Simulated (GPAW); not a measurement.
Consider Ag3SI (R32).

```xyz
5
Lattice="3.5658 2.0587 2.8350 -3.5658 2.0587 2.8350 0.0000 -4.1174 2.8350" Properties=species:S:1:pos:R:3 pbc="T T T"
I     0.0000    0.0000    4.2525
Ag   -1.5046    2.6061    4.2525
Ag    3.0093    0.0000    4.2525
Ag   -1.5046   -2.6061    4.2525
S     0.0000    0.0000    0.0000
```

Absorber: atom 5, with 6 Ag at 2.56 Å (6-fold, site symmetry 32). Method: GPAW, LDA, excited-electron core hole (neutral cell), 10-atom cell with 7.0 Å between holes, 4×4×4 k points, dipole transitions, Gaussian full width 0.9 eV up to 4 eV, rising linearly to 3.5 eV at 25 eV.

Q: What does the S K edge look like?

Main maxima up to 24 eV above the zero (height): 1.7 eV (2.25), 2.6 eV (2.23), 6.9 eV (1.03), 11.4 eV (1.11) and 19.1 eV (0.87). A K edge sees empty p states on the absorber. The total-energy difference is 2474.54 eV. One term is added: -16.82 eV, since the hole is spin-paired here and a spin-polarised one costs that much less in the free atom (computed apart). The photon energy is then 2457.72 eV. The functional leaves an error in such absolute values: in the free atom LDA prices this hole 9.1 eV below PBE (computed apart), and PBE is itself good to a few eV.

The S K spectrum (energy from the lowest empty level; intensity scaled to a mean of 1 over the first 20 eV; polarised curves are means over the symmetry-equivalent atoms):

```
E (eV)  isotropic  ε ⊥ c  ε ∥ c
 -2.00       0.00   0.00   0.00
 -1.25       0.00   0.00   0.00
 -0.50       0.04   0.04   0.04
  0.25       0.59   0.65   0.48
  1.00       1.75   1.98   1.30
  1.75       2.24   2.45   1.83
  2.50       2.21   2.07   2.48
  3.25       1.72   1.70   1.76
  4.00       1.19   1.15   1.27
  4.75       0.61   0.55   0.71
  5.50       0.64   0.56   0.79
  6.25       0.92   0.86   1.02
  7.00       1.03   1.15   0.79
  7.75       0.94   1.02   0.77
  8.50       0.86   0.89   0.81
  9.25       0.77   0.77   0.76
 10.00       0.81   0.82   0.78
 10.75       1.01   1.04   0.95
 11.50       1.11   1.10   1.15
 12.25       0.98   0.91   1.10
 13.00       0.77   0.72   0.88
 13.75       0.66   0.62   0.74
 14.50       0.61   0.58   0.68
 15.25       0.62   0.59   0.67
 16.00       0.66   0.64   0.69
 16.75       0.73   0.74   0.72
 17.50       0.81   0.83   0.76
 18.25       0.86   0.89   0.79
 19.00       0.87   0.90   0.83
 19.75       0.87   0.87   0.86
 20.50       0.84   0.83   0.86
 21.25       0.81   0.79   0.84
 22.00       0.80   0.78   0.85
 22.75       0.82   0.79   0.88
 23.50       0.85   0.82   0.91
 24.25       0.86   0.84   0.90
 25.00       0.87   0.88   0.86
 25.75       0.90   0.94   0.82
 26.50       0.95   1.02   0.80
 27.25       1.01   1.10   0.82
 28.00       1.05   1.15   0.85
 28.75       1.07   1.16   0.91
 29.50       1.07   1.11   0.98
 30.25       1.03   1.02   1.05
 31.00       0.97   0.91   1.10
 31.75       0.91   0.83   1.08
```

The unit cell's mesh shows no gap over 0.35 eV. That is right for a metallic compound; for a small-gap or correlated insulator it would be the fault of the functional or of the assumed magnetic order, and the hole would be screened too well. The mesh is coarse (0.27 Å⁻¹ between points), so small maxima may be mesh ripples. The structure is a computed Materials Project entry and may be a hypothetical form.

What the underlying runs cost (GPAW, LDA, Ag3SI, cutoff 430 eV), all on 4 MPI ranks of AMD EPYC 9R14 (Zen 4), shared host:

| run | atoms | k-mesh | spectrum's k-mesh | empty bands | core hole | wall time |
| --- | --- | --- | --- | --- | --- | --- |
| SCF | 5 | 5×5×5 | – | – | – | 7.4 s |
| core-level spectrum | 10 | 3×3×3 | 4×4×4 | 151 | XCH | 61 s |

[Banner, clock and machine lines of the logs are left out without a mark of their own.]

[Logs are printed without paths, hosts, clocks, repeated set-up lines and the standing remarks that a program may print on its own settings, such as how far it seeks lower states.]

[Hosts, paths, dates, database ids (printed as entryN), source tags and the programs' standing remarks are cut or masked in the printed files.]

[Lists of maxima count a maximum above −3 eV only where it reaches 4 % of the highest in the window and stands out from its surroundings by 2 % of it (1.5 % where it reaches 55 %); shoulders and weaker maxima are passed over, and of the rest the first, up to two pre-edge ones and the few strongest are named.]
